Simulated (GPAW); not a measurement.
# Optical response of BaZrO3, part 2 of 2

Aim: the dielectric function of BaZrO3, and the optical constants that follow from it.

GPAW 26.7.0; DFT, PBE, plane-wave PAW (GPAW data sets), scalar-relativistic, RPA, optical limit.

So far. Step 2 (Ground state): There is a gap, 3.31 eV on this mesh (points off the mesh can give less), so no carriers' term is needed.

### 4. Dielectric function, RPA

Local fields let the induced charge screen the field inside the cell, which as a rule lowers ε, most along directions where the density is uneven.

This step: DFT, PBE, plane-wave PAW (GPAW data sets), scalar-relativistic, RPA, optical limit (GPAW 26.7.0).

File df.py:

```python
from gpaw.response.df import DielectricFunction

df = DielectricFunction('full.gpw', frequencies={'type': 'nonlinear', 'domega0': 0.03, 'omega2': 8},
                        ecut=50,
                        eta=0.15,
                        nbands=74,
                        txt='df.txt')
for direction in ['x']:
    df.get_dielectric_function(xc='RPA', direction=direction, filename=f'df_{direction}.csv')
```

Run with:

```
> OMP_NUM_THREADS=1 python df.py
```

Numbers of over 12 decimals in the logs are rounded to 6 here.

Output:

```text
Using integrator: PointIntegrator
NonLinearFrequencyDescriptor(from 0.000 to 88.070 eV, 529 points)
Nonperiodic BCs:  [False False False]
Using integrator: PointIntegrator
NonLinearFrequencyDescriptor(from 0.000 to 88.070 eV, 529 points)
Nonperiodic BCs:  [False False False]

Calculating chi0 body with:
    Ground state adapter containing:
    Number of spins: 1
    Number of kpoints: 343
    Number of irreducible kpoints: 20
    Number of completely occupied states: 20
    Number of partially occupied states: 20

    Linear response parametrization:
    q_c: [0.0, 0.0, 0.0]
    Number of frequency points: 529
    Planewave cutoff: 50.0
    Number of bands: 74
    Number of planewaves: 57
    Broadening (eta): 0.15

Integrating chi0 body.

Symmetries of q_c:
    Direct symmetries (Uq -> q): 48
    Indirect symmetries (TUq -> q): 0
In total 48 allowed symmetries.

20 groups of equivalent kpoints. 94.169096% reduction.

Integral kind: spectral function

Calculating chi0 optical extensions with:
    Ground state adapter containing:
    Number of spins: 1
    Number of kpoints: 343
    Number of irreducible kpoints: 20
    Number of completely occupied states: 20
    Number of partially occupied states: 20

    Linear response parametrization:
    Number of frequency points: 529
    Planewave cutoff: 50.0
    Number of bands: 74
    Number of planewaves: 57
    Broadening (eta): 0.15
Integrating chi0 head and wings.

Symmetries of q_c:
    Direct symmetries (Uq -> q): 48
    Indirect symmetries (TUq -> q): 0
In total 48 allowed symmetries.

20 groups of equivalent kpoints. 94.169096% reduction.

Integral kind: spectral function wings
```

The job ended after 17 s (1 thread of Arm Neoverse V1, shared host; peak memory 0.37 GiB).

This step gave:

| Item | Value |
| --- | --- |
| electronic dielectric constant ε∞, mean over x, y and z (by symmetry where fewer were run) | 4.608 |
| main peak of Im epsilon, first axis | 6.222 eV |

Some rows of df_x.csv (energy; Re and Im without local fields; Re and Im with them):

```text
0.000000, 4.850441, 0.000000, 4.607809, 0.000000
0.429336, 4.863572, 0.009251, 4.620219, 0.008741
0.878195, 4.906365, 0.019615, 4.660639, 0.018518
1.347938, 4.986605, 0.032199, 4.736339, 0.030350
1.840057, 5.118006, 0.049075, 4.860033, 0.046121
2.356191, 5.326884, 0.075068, 5.055856, 0.070156
2.898142, 5.674626, 0.127336, 5.379196, 0.117549
3.467895, 6.275384, 0.401667, 5.932440, 0.357894
4.067647, 7.042462, 1.028953, 6.660670, 0.893041
4.699832, 7.866272, 3.089934, 7.570230, 2.694452
5.367152, 7.068201, 3.248749, 6.919137, 2.948141
6.072622, 5.646246, 6.531074, 6.034960, 6.600810
6.819608, 2.423636, 3.564192, 1.839355, 3.952600
7.611886, 4.574100, 4.630708, 3.992783, 4.503452
8.453705, 1.921192, 4.420796, 1.470662, 4.105999
9.349861, 1.260147, 6.250930, 1.211578, 5.869941
10.305790, -0.861623, 4.115326, -0.939181, 4.054548
11.327680, -0.460123, 1.706607, -0.737342, 1.661026
12.422601, 0.612077, 0.864581, 0.244749, 0.840640
13.598673, 1.217325, 1.761471, 0.751211, 1.658693
```

The Im ε, E ∥ x has structure finer than the step of the table below, so its rows give means over 0.5 eV, whole bins alone (the curve runs from 0 to 14.0 eV). Peaks (eV: height): 6.23: 7.36, 7.85: 6.18, 9.35: 5.87.

Values under the direct gap are tails of Lorentzian lines. The Im ε, E ∥ x by photon energy; means over each step:

| photon energy (eV) | Im ε, E ∥ x |
| --- | --- |
| 0.5 | 0.0103 |
| 1.0 | 0.0215 |
| 1.5 | 0.0349 |
| 2.0 | 0.0528 |
| 2.5 | 0.0803 |
| 3.0 | 0.140 |
| 3.5 | 0.365 |
| 4.0 | 0.804 |
| 4.5 | 1.91 |
| 5.0 | 3.28 |
| 5.5 | 3.85 |
| 6.0 | 6.19 |
| 6.5 | 6.30 |
| 7.0 | 3.78 |
| 7.5 | 4.28 |
| 8.0 | 5.73 |
| 8.5 | 4.08 |
| 9.0 | 4.58 |
| 9.5 | 5.48 |
| 10.0 | 4.72 |
| 10.5 | 3.81 |
| 11.0 | 2.19 |
| 11.5 | 1.59 |
| 12.0 | 1.02 |
| 12.5 | 0.841 |
| 13.0 | 0.957 |
| 13.5 | 1.56 |

Table of Re ε, E ∥ x by photon energy:

photon energy (eV), Re ε, E ∥ x and a bar from the least value:
```
      0.0       4.61 #####################
      0.5       4.62 #####################
      1.0       4.68 #####################
      1.5       4.77 #####################
      2.0       4.91 ######################
      2.5       5.13 ######################
      3.0       5.46 ########################
      3.5       5.96 #########################
      4.0       6.58 ###########################
      4.5       7.32 ##############################
      5.0       6.11 ##########################
      5.5       7.37 ##############################
      6.0       6.34 ###########################
      6.5       2.37 #############
      7.0       2.77 ##############
      7.5       3.77 ##################
      8.0       1.99 ############
      8.5       1.51 ##########
      9.0       2.79 ###############
      9.5       0.49 #######
     10.0      -0.07 #####
     10.5      -1.26 #
     11.0      -1.50 
     11.5      -0.71 ###
     12.0      -0.31 ####
     12.5       0.32 ######
     13.0       0.86 ########
     13.5       0.89 ########
```

The loss function −Im 1/ε at q → 0, E ∥ x has structure finer than the step of the table below, so its rows give means over 0.5 eV, whole bins alone (the curve runs from 0 to 14.0 eV). Peaks (eV: height): 12.26: 1.17.

Values under the direct gap are tails of Lorentzian lines. Table of loss function −Im 1/ε at q → 0, E ∥ x by energy loss; means over each step:

energy loss (eV), loss function −Im 1/ε at q → 0, E ∥ x and a bar:
```
      0.5       0.00 
      1.0       0.00 
      1.5       0.00 
      2.0       0.00 
      2.5       0.00 
      3.0       0.00 
      3.5       0.01 
      4.0       0.02 #
      4.5       0.03 #
      5.0       0.06 ##
      5.5       0.06 ##
      6.0       0.08 ##
      6.5       0.14 ####
      7.0       0.18 #####
      7.5       0.13 ####
      8.0       0.15 ####
      8.5       0.22 ######
      9.0       0.17 #####
      9.5       0.18 #####
     10.0       0.21 ######
     10.5       0.23 #######
     11.0       0.33 ##########
     11.5       0.52 ###############
     12.0       0.91 ##########################
     12.5       1.03 ##############################
     13.0       0.59 #################
     13.5       0.48 ##############
```

Table of refractive index n and extinction k by photon energy:

| photon energy (eV) | n | k |
| --- | --- | --- |
| 0.0 | 2.15 | 0 |
| 0.5 | 2.15 | 0.00238 |
| 1.0 | 2.16 | 0.00494 |
| 1.5 | 2.18 | 0.00796 |
| 2.0 | 2.22 | 0.0118 |
| 2.5 | 2.26 | 0.0175 |
| 3.0 | 2.34 | 0.0285 |
| 3.5 | 2.44 | 0.0783 |
| 4.0 | 2.57 | 0.154 |
| 4.5 | 2.73 | 0.342 |
| 5.0 | 2.56 | 0.672 |
| 5.5 | 2.79 | 0.662 |
| 6.0 | 2.75 | 1.10 |
| 6.5 | 2.18 | 1.55 |
| 7.0 | 1.91 | 0.943 |
| 7.5 | 2.16 | 0.958 |
| 8.0 | 2.03 | 1.46 |
| 8.5 | 1.71 | 1.19 |
| 9.0 | 2.01 | 1.12 |
| 9.5 | 1.75 | 1.60 |
| 10.0 | 1.55 | 1.57 |
| 10.5 | 1.22 | 1.66 |
| 11.0 | 0.733 | 1.43 |
| 11.5 | 0.750 | 1.13 |
| 12.0 | 0.605 | 0.821 |
| 12.5 | 0.787 | 0.543 |
| 13.0 | 1.03 | 0.455 |
| 13.5 | 1.17 | 0.695 |

The Im ε, E ∥ x has structure finer than the step of the table below, so its rows give means over 0.5 eV, whole bins alone (the curve runs from 0 to 14.0 eV). Peaks (eV: height): without local fields 4.89: 4.03, 6.18: 7.09, 7.85: 6.36, 9.28: 6.28, 13.51: 1.77; with local fields 6.23: 7.36, 7.85: 6.18, 9.35: 5.87.

Values under the direct gap are tails of Lorentzian lines. Im ε, E ∥ x against photon energy; means over each step:

```csv
photon energy (eV),without local fields,with local fields
0.5,0.0109,0.0103
1.0,0.0228,0.0215
1.5,0.0371,0.0349
2.0,0.0563,0.0528
2.5,0.0862,0.0803
3.0,0.152,0.140
3.5,0.411,0.365
4.0,0.924,0.804
4.5,2.20,1.91
5.0,3.58,3.28
5.5,4.20,3.85
6.0,6.22,6.19
6.5,5.67,6.30
7.0,3.52,3.78
7.5,4.34,4.28
8.0,5.92,5.73
8.5,4.38,4.08
9.0,4.97,4.58
9.5,5.75,5.48
10.0,4.88,4.72
10.5,3.83,3.81
11.0,2.20,2.19
11.5,1.64,1.59
12.0,1.03,1.02
12.5,0.866,0.841
13.0,1.01,0.957
13.5,1.68,1.56
```

At chosen wavelengths:

| wavelength (nm) | n | k | R (%) | 1/α |
| --- | --- | --- | --- | --- |
| 1550 | 2.16 | 0.004 | 13.4 | 32 µm |
| 1064 | 2.17 | 0.006 | 13.6 | 14 µm |
| 800 | 2.19 | 0.008 | 13.9 | 7.7 µm |
| 633 | 2.21 | 0.011 | 14.3 | 4.4 µm |
| 532 | 2.25 | 0.015 | 14.7 | 2.8 µm |
| 405 | 2.35 | 0.031 | 16.2 | 1.0 µm |
| 365 | 2.42 | 0.063 | 17.3 | 464 nm |

Below the direct gap, k and the depth come from the tails of the Lorentzian lines, not from transitions.

Rows near the edge hang on the gap, which this functional as a rule makes too small, and phonon-assisted absorption is left out.

### 5. Summary of results

```json
{
  "electronic dielectric constant ε∞, mean over x, y and z (by symmetry where fewer were run) (RPA)": "4.61",
  "main peak of Im epsilon, first axis": "6.22 eV"
}
```

At this level (PBE, RPA) BaZrO3 has ε∞ = 4.61 and n = 2.16 at 1550 nm, and Im ε peaks at 6.2 eV. On the mesh the gap is 3.26 eV and the least direct gap 3.40 eV, so on this mesh the band edges lie at different points. Local fields change the static value along x from 4.85 to 4.61 (-5 %). Distinct maxima of Im ε, read by a parabola through the highest points, lie at 6.22 eV (7.4), 7.87 eV (6.2), 9.32 eV (5.9) and 10.06 eV (5.0). Excitons and phonon-assisted transitions are missing; PBE gaps are as a rule too small, which pulls the onset down and ε∞ up. Spin-orbit coupling is left out although heavy atoms are present. The sum runs over mesh points, so small or evenly spaced maxima can still be ripples of the mesh. In this version of GPAW the matrix elements of the optical limit are incomplete, which can lower ε − 1 by up to a tenth where first-row anions or d states rule, and shift it by more in d metals.

[Machine, clock and banner lines and Python warnings are left out of the logs.]

[Logs are printed without paths, hosts, clocks, repeated set-up lines and the standing remarks that a program may print on its own settings, such as how far it seeks lower states.]

[Hosts, paths, dates, database ids (printed as entryN), source tags and the programs' standing remarks are cut or masked in the printed files.]
